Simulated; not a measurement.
# C (Fd-3m): V_C, q = +2, part 2 of 2

Aim: the structure, spin and electronic states of V_C in C (Fd-3m) with charge +2. The model is a cell of 128 host atoms with 1 C taken out.

Plane-wave PAW DFT, PBEsol; relaxation and single points of a defect supercell at fixed charge in a uniform background.

So far: Set-up; Relaxation, PBEsol.

**3. Single point on the relaxed structure**

Level of this step: plane-wave PAW DFT, PBEsol; single point of a charged defect supercell on the structure relaxed with PBEsol; PAW set soft_1.

The relaxed structure is kept and the sampling changed to a 2×2×2 shifted mesh. This run also reports how far each state near the gap is spread, and the spin density at the nuclei.

The sampling is now a 2×2×2 shifted mesh.

The input, qp2_M2.point/input.yaml:

```yaml
crystal:
  checkpoint: "../qp2_M2.relax.run"
  host: checkpoint
total_charge: 2
basis:
  ecutwfc: 420
  xc_grid: 2
hamiltonian:
  xc: pbesol
  pseudopotentials: { kind: paw, paw: { folder: soft_1 }, xc_functional: pbe }
kpoints:
  mp_grid: { grid: [2, 2, 2], shift: [0.5, 0.5, 0.5] }
magnetization:
  spin_polarized: true
  initial_magnetization: 2
  spin_locking: { lock_magnetization: hard }
scf:
  occupations: { method: fermi_dirac, width: 0.01 }
  max_iter: 100
output:
  forces: true
  eigenvalues: true
  charged_corrections:
    epsilon: 5.87
    static_epsilon: 5.87
    defect_position: [0.5, 0.5, 0.5]
  eigenstates: { localisation: true }
  populations: true
  efg: {}
checkpoint:
  read: "../qp2_M2.relax.run"
  write: "../qp2_M2.point.run"
  compress: false
  write_wavefunctions: false
  write_every: 100000
```

Command:

```console
$ dft run input.yaml --threads 8 --pin off --max-ram 15073MiB --backend cpu --events-out ev --progress --plain --runs-dir out
```

Numbers of over 12 decimals in the logs are rounded to 6 here.

Log:

```text
[...]
Warning: at least one further symmetry operation maps every atom of the structure, as the run holds it, onto an atom to within 3.30e-5 (fractional), and is not used: no operation is sought that the atoms, as the run holds them, miss by more than 2.00e-5, [...]
crystal.checkpoint: the structure is that of <dir>, a `relax` run, at its step 13: its result, under pbesol at a charge of 2 e; 127 atoms read, 0 with a starting moment; crystal.structure_sha256 for this input is
[...]
Crystal: 127 atoms, lattice volume = 718.100 Å³
Basis set: ecut = 420 eV, 14163 PW (Γ), exchange–correlation on 144×144×144 points (8 copies of the dense FFT grid, shifted against one another)
Bands: 381, of which v1, the nominal top of the filled ones, is band 253 counted from 1 (252 counted from 0)
Symmetry: 1 space group operations
[...]
k-points: 4 of 8 (time reversal used)
[...]
Stability of the state it starts from, as read at its close in the collinear treatment: not read negative (Ritz values of 1 − χ₀K, real part plus size of imaginary part, from 0.39 to 1.0, by its mixing steps under no symmetry); [...]
Starting moments: Σ|m| = 2 μB on 127 of 127 sites; this step starts from the density that it was given
[...]
iter 1 solved again at ethr=1.36e-4 eV; its pass at ethr=3.10e-3 eV (dr2=6.90e-1 eV) is discarded
[...]
SCF iter  13: F=-31347.450709 eV  HF=-31347.450709 eV  |F-HF|=9.39e-10  |Δ(HF+E_count)|=  8.95e-10  Δρ=3.11e-7 (↑3.11e-7 ↓1.09e-7)  dr2=1.31e-9  dr2_m=1.48e-10  M=2.000 μB ∫|m|=2.070 μB  ethr=3.50e-12  ⟨swp⟩=3.2  Hψ=5580  notcnv=0
SCF 1 converged in 13 iterations: F = -31347.450709 eV  dr2 = 1.31e-9
[...]
SCF converged after 13 iterations
[...]
Magnetization: 2.0000 μB (254.0000 up, 252.0000 down)
Absolute magnetization: 2.0714 μB (∫|ρ↑−ρ↓|, with the PAW one-centre terms)
[...]
Per-site moments (μB) at R_I (Å): [(0.00816979, 0.633365), (0.00653189, 0.633365), (0.007076, 0.633703), [... 124 left out ...]
Free energy (F): -31347.450709 eV
[...]
Internal energy: -31347.450130 eV  (E = F + TS)
E sigma→0 (E₀):  -31347.450419 eV
Entropy (-TS):   -0.000578 eV (-0.005 meV/atom)
Fermi energy:    13.420437 (↑ 14.222910, ↓ 12.703805) eV
[...]
--- Forces (eV/Å), atoms counted from 1 ---
  atom   1  C      0.19967409    -0.06573640    -0.05937008
  atom   2  C     -0.15153612     0.00901269     0.00589026
  [... 51 atoms left out ...]
  atom  54  C      0.33020581     0.26485950     0.26379215
  atom  55  C      0.10694457    -0.24500116    -0.08594275
  [... 5 atoms left out ...]
  atom  61  C      0.10695851    -0.08473511    -0.24593176
  [... 16 atoms left out ...]
  atom  78  C      0.23574154     0.21219389     0.25841600
  atom  79  C     -0.19975380     0.12019504    -0.16256157
  [... 4 atoms left out ...]
  atom  84  C      0.23888327     0.25952266     0.21367860
  atom  85  C      0.02538331     0.08169834     0.08306902
  [... 4 atoms left out ...]
  atom  90  C     -0.20295712    -0.16063660     0.11944366
  [... 17 atoms left out ...]
  atom 108  C     -0.15083417     0.14140030    -0.19412188
  [... 5 atoms left out ...]
  atom 114  C     -0.15043502    -0.19527171     0.14264552
  [... 13 atoms left out ...]
  max |Σ_I F_I| component: 1.56e-5 eV/Å
--- PAW observables at the nuclei: V_zz in 10²¹ V/m², potentials from the cell's mean, atoms counted from 1 ---
  [... 106 lines on atoms farther from the defect left out ...]
  atom  54  C  V_zz =    +2.921954   η = 0.0472   by run symmetry: allowed
            electrostatic potential = -418.850755 V   contact ρ = 861.495374 e/Å³   contact ρ_s (e/Å³): all electrons +0.418516, valence +0.579979
  atom  55  C  V_zz =    +0.645556   η = 0.2576   by run symmetry: allowed
[...]
atom  61  C  V_zz =    +0.645403   η = 0.2584   by run symmetry: allowed
[...]
atom  78  C  V_zz =    +2.885448   η = 0.0578   by run symmetry: allowed
[...]
atom  79  C  V_zz =    +0.636280   η = 0.2633   by run symmetry: allowed
[...]
atom  84  C  V_zz =    +2.885387   η = 0.0582   by run symmetry: allowed
[...]
atom  85  C  V_zz =    +2.234112   η = 0.0103   by run symmetry: allowed
[...]
atom  90  C  V_zz =    +0.635888   η = 0.2649   by run symmetry: allowed
[...]
atom 108  C  V_zz =    +0.627003   η = 0.2928   by run symmetry: allowed
[...]
atom 114  C  V_zz =    +0.626894   η = 0.2933   by run symmetry: allowed
[...]
--- Charged-cell corrections in eV (Makov–Payne, q = +2.000 e, ε = 5.870) ---
[...]
E_corr1          = +1.582420  (monopole, q²α_M/2εL)
[...]
--- Band table (eV; the first three rows and the last of 8) ---
[...]
[... further k-points left out ...]
--- Löwdin populations: 127 sites ---
  site symbol       q [e]    m [muB]
     0      C      3.9726     0.0126
     1      C      3.9725     0.0097
  [... 51 atoms left out ...]
    53      C      3.9608     0.2061
    54      C      3.9672    -0.0053
  [... 5 atoms left out ...]
    60      C      3.9672    -0.0053
  [... 16 atoms left out ...]
    77      C      3.9610     0.2091
    78      C      3.9668    -0.0042
  [... 4 atoms left out ...]
    83      C      3.9610     0.2092
    84      C      3.9776     0.2978
  [... 4 atoms left out ...]
    89      C      3.9668    -0.0042
  [... 17 atoms left out ...]
   107      C      3.9675    -0.0061
  [... 5 atoms left out ...]
   113      C      3.9675    -0.0061
  [... 13 atoms left out ...]
  spilling = 0.003395 (of n_electrons = 506.000000)
```

It took 5.6 min on 8 threads of Arm Neoverse N1, shared host; peak memory 9.1 GiB.

In the SCF lines HF is the Harris–Foulkes energy and dr2 the Hartree energy of the density residual, in eV; the loop may stop once dr2 is under the threshold and the program's other checks hold. Hψ counts applications of the Hamiltonian.

Under PBEsol at a 2×2×2 shifted mesh the largest force component on this structure is 0.41 eV/Å, so it isn't at rest in these settings.

From eigenstates.tsv, first k-point; energies on the run's zero. The participation number counts the atoms that a state is spread over, of 127; bands count from 0.

```
spin  band  energy (eV)  occupation  participation  largest share on  share
down   245       11.759        1.00          102.8               C28   0.02
down   246       11.763        1.00           99.8               C63   0.02
down   247       11.777        1.00          105.9              C101   0.02
down   248       11.995        1.00          113.1               C10   0.02
down   249       12.088        1.00          111.8               C34   0.02
down   250       12.430        1.00          111.6               C85   0.02
down   251       12.915        0.00          110.4               C78   0.02
down   252       13.053        0.00          107.2               C54   0.02
down   253       14.718        0.00            4.7               C85   0.44
down   254       14.963        0.00            6.4               C78   0.28
down   255       14.973        0.00            6.4               C54   0.36
  up   248       11.965        1.00          111.7               C10   0.02
  up   249       12.049        1.00          110.4               C34   0.02
  up   250       12.394        1.00          106.7               C85   0.02
  up   251       12.858        1.00          103.7               C78   0.03
  up   252       12.986        1.00           99.8               C54   0.04
  up   253       14.137        1.00            5.3               C85   0.42
  up   254       14.534        0.00            7.1               C78   0.26
  up   255       14.548        0.00            7.2               C54   0.34
  up   256       17.946        0.00          117.7              C127   0.01
  up   257       17.957        0.00          122.0              C126   0.01
  up   258       17.962        0.00          122.0              C126   0.01
```

Under PBEsol at the first k-point of a 2×2×2 shifted mesh, the highest filled state is spin up, spread over 5 of 127 atoms, and the lowest empty one, 1.22 eV below it, is spin down, spread over 110 of 127 atoms.

Valence electrons by atom (Löwdin), nearest atoms first, with the excess over far atoms of the same element, which can also hold differences between inequivalent host sites (the log counts sites from 0):

```
atom  distance from the centre (Å)  electrons  excess
 C54                          1.67      3.961  -0.012
 C84                          1.67      3.961  -0.012
 C78                          1.67      3.961  -0.012
 C85                          1.68      3.978   0.005
 C61                          2.48      3.967  -0.005
 C90                          2.48      3.967  -0.006
 C55                          2.48      3.967  -0.005
C114                          2.49      3.968  -0.005
```

The largest moments in the atoms' spheres: C85 0.13, C84 0.09, C78 0.09, C54 0.09, C117 0.01, C87 0.01 μB.

Contact couplings A = (2/3) μ0 ge μB gN μN ρs / (2S h), for each element's most abundant magnetic isotope:

```
atom  isotope  distance from the centre (Å)  contact spin density (e/Å³)  A (MHz)
 C85      13C                          1.68                        0.565     47.1
 C78      13C                          1.67                        0.421     35.1
 C84      13C                          1.67                        0.421     35.1
 C54      13C                          1.67                        0.419     34.9
 C87      13C                          3.89                        0.117      9.8
 C93      13C                          3.88                        0.117      9.8
C117      13C                          3.89                        0.117      9.7
C113      13C                          3.88                        0.101      8.5
C101      13C                          3.89                        0.101      8.5
 C72      13C                          3.88                        0.101      8.4
```

From the caveats of place-levels on the PBEsol run of this state at a 2×2×2 shifted mesh, each cut to its opening words:

- charge +2 (2 μB): it parts from the run at its places by a charge that spreads by about 2.2 Å along one vector (1.4 Å or more is wide), by its potential at epsilon 5.87, taken [...]
- charge +2 (2 μB): its alignment with the host at atomic sites is doubtful: the mean over the far sites moves by +0.0614 eV from their farther parts to their nearer, more than [...]
- charge +2 (2 μB): its moments are held at its close (magnetization.spin_locking), by a field of 0.717 eV a Bohr magneton, and its energy and levels are of the state that this [...]

**4. Summary of results**

| Item | Value |
| --- | --- |
| charge | +2 |
| total moment | 2.00 μB, locked in the input |
| energy over the lowest state of this charge, uncorrected | 1.16 eV |
| energy gained in the first finished relaxation of this state as set up | 7.82 eV, from the randomly displaced start |
| largest displacement from the ideal sites | 0.15 Å |
| atoms nearest to the centre | C 1.67, C 1.67, C 1.67, C 1.68, C 2.48, C 2.48, C 2.48, C 2.49, C 2.49, C 2.49, C 2.50, C 2.50, C 2.50, C 2.51 Å |
| highest filled state at the first k-point | spin up, spread over 5 of 127 atoms |
| lowest empty state at the first k-point | 1.22 eV below it, spin down, spread over 110 of 127 atoms |

**Reading.** At charge +2 the cell relaxes by 7.82 eV from its start (a figure that depends in part on that start) in its first finished relaxation; after the last one (PBEsol) atoms stand up to 0.15 Å from the ideal sites; at the first k-point the highest filled state is spread over 5 of 127 atoms and the lowest empty one lies 1.22 eV below it. place-levels (PBEsol) holds charge +2 at 0 μB (lowest) and 2 μB (0.94 eV over the lowest), and puts (+2/+1) at 0.00 eV (with band filling) above the valence top, with a gap of 4.02 eV. Another run of this charge, with another spin or start, lies 1.16 eV lower under PBEsol at a 2×2×2 shifted mesh, so this is not the ground state. The energy fell by 7.821 eV from the randomly displaced start; against the sites as typed, C85 ends farthest off, by 0.15 Å, once the mean shift is taken out. Under PBEsol the spin or a carrier reads as spread out; as far as it is, those hyperfine couplings shrink as the cell grows and aren't those of a centre alone. Keep in mind: PBEsol makes the gap too small and tends to spread out bound carriers; force components of up to 0.41 eV/Å remain in a run at the final settings.

[Logs are printed without paths, hosts, clocks, repeated set-up lines and the standing remarks that a program may print on its own settings, such as how far it seeks lower states.]

[Hosts, paths, dates, database ids (printed as entryN), source tags and the programs' standing remarks are cut or masked in the printed files.]

[A defect's name tells the site on which it was built; relaxed atoms can leave that site.]

[For some hosts the program warned that the k-mesh of the response run may be too coarse for force constants and the static dielectric constant; such warnings are not shown here.]
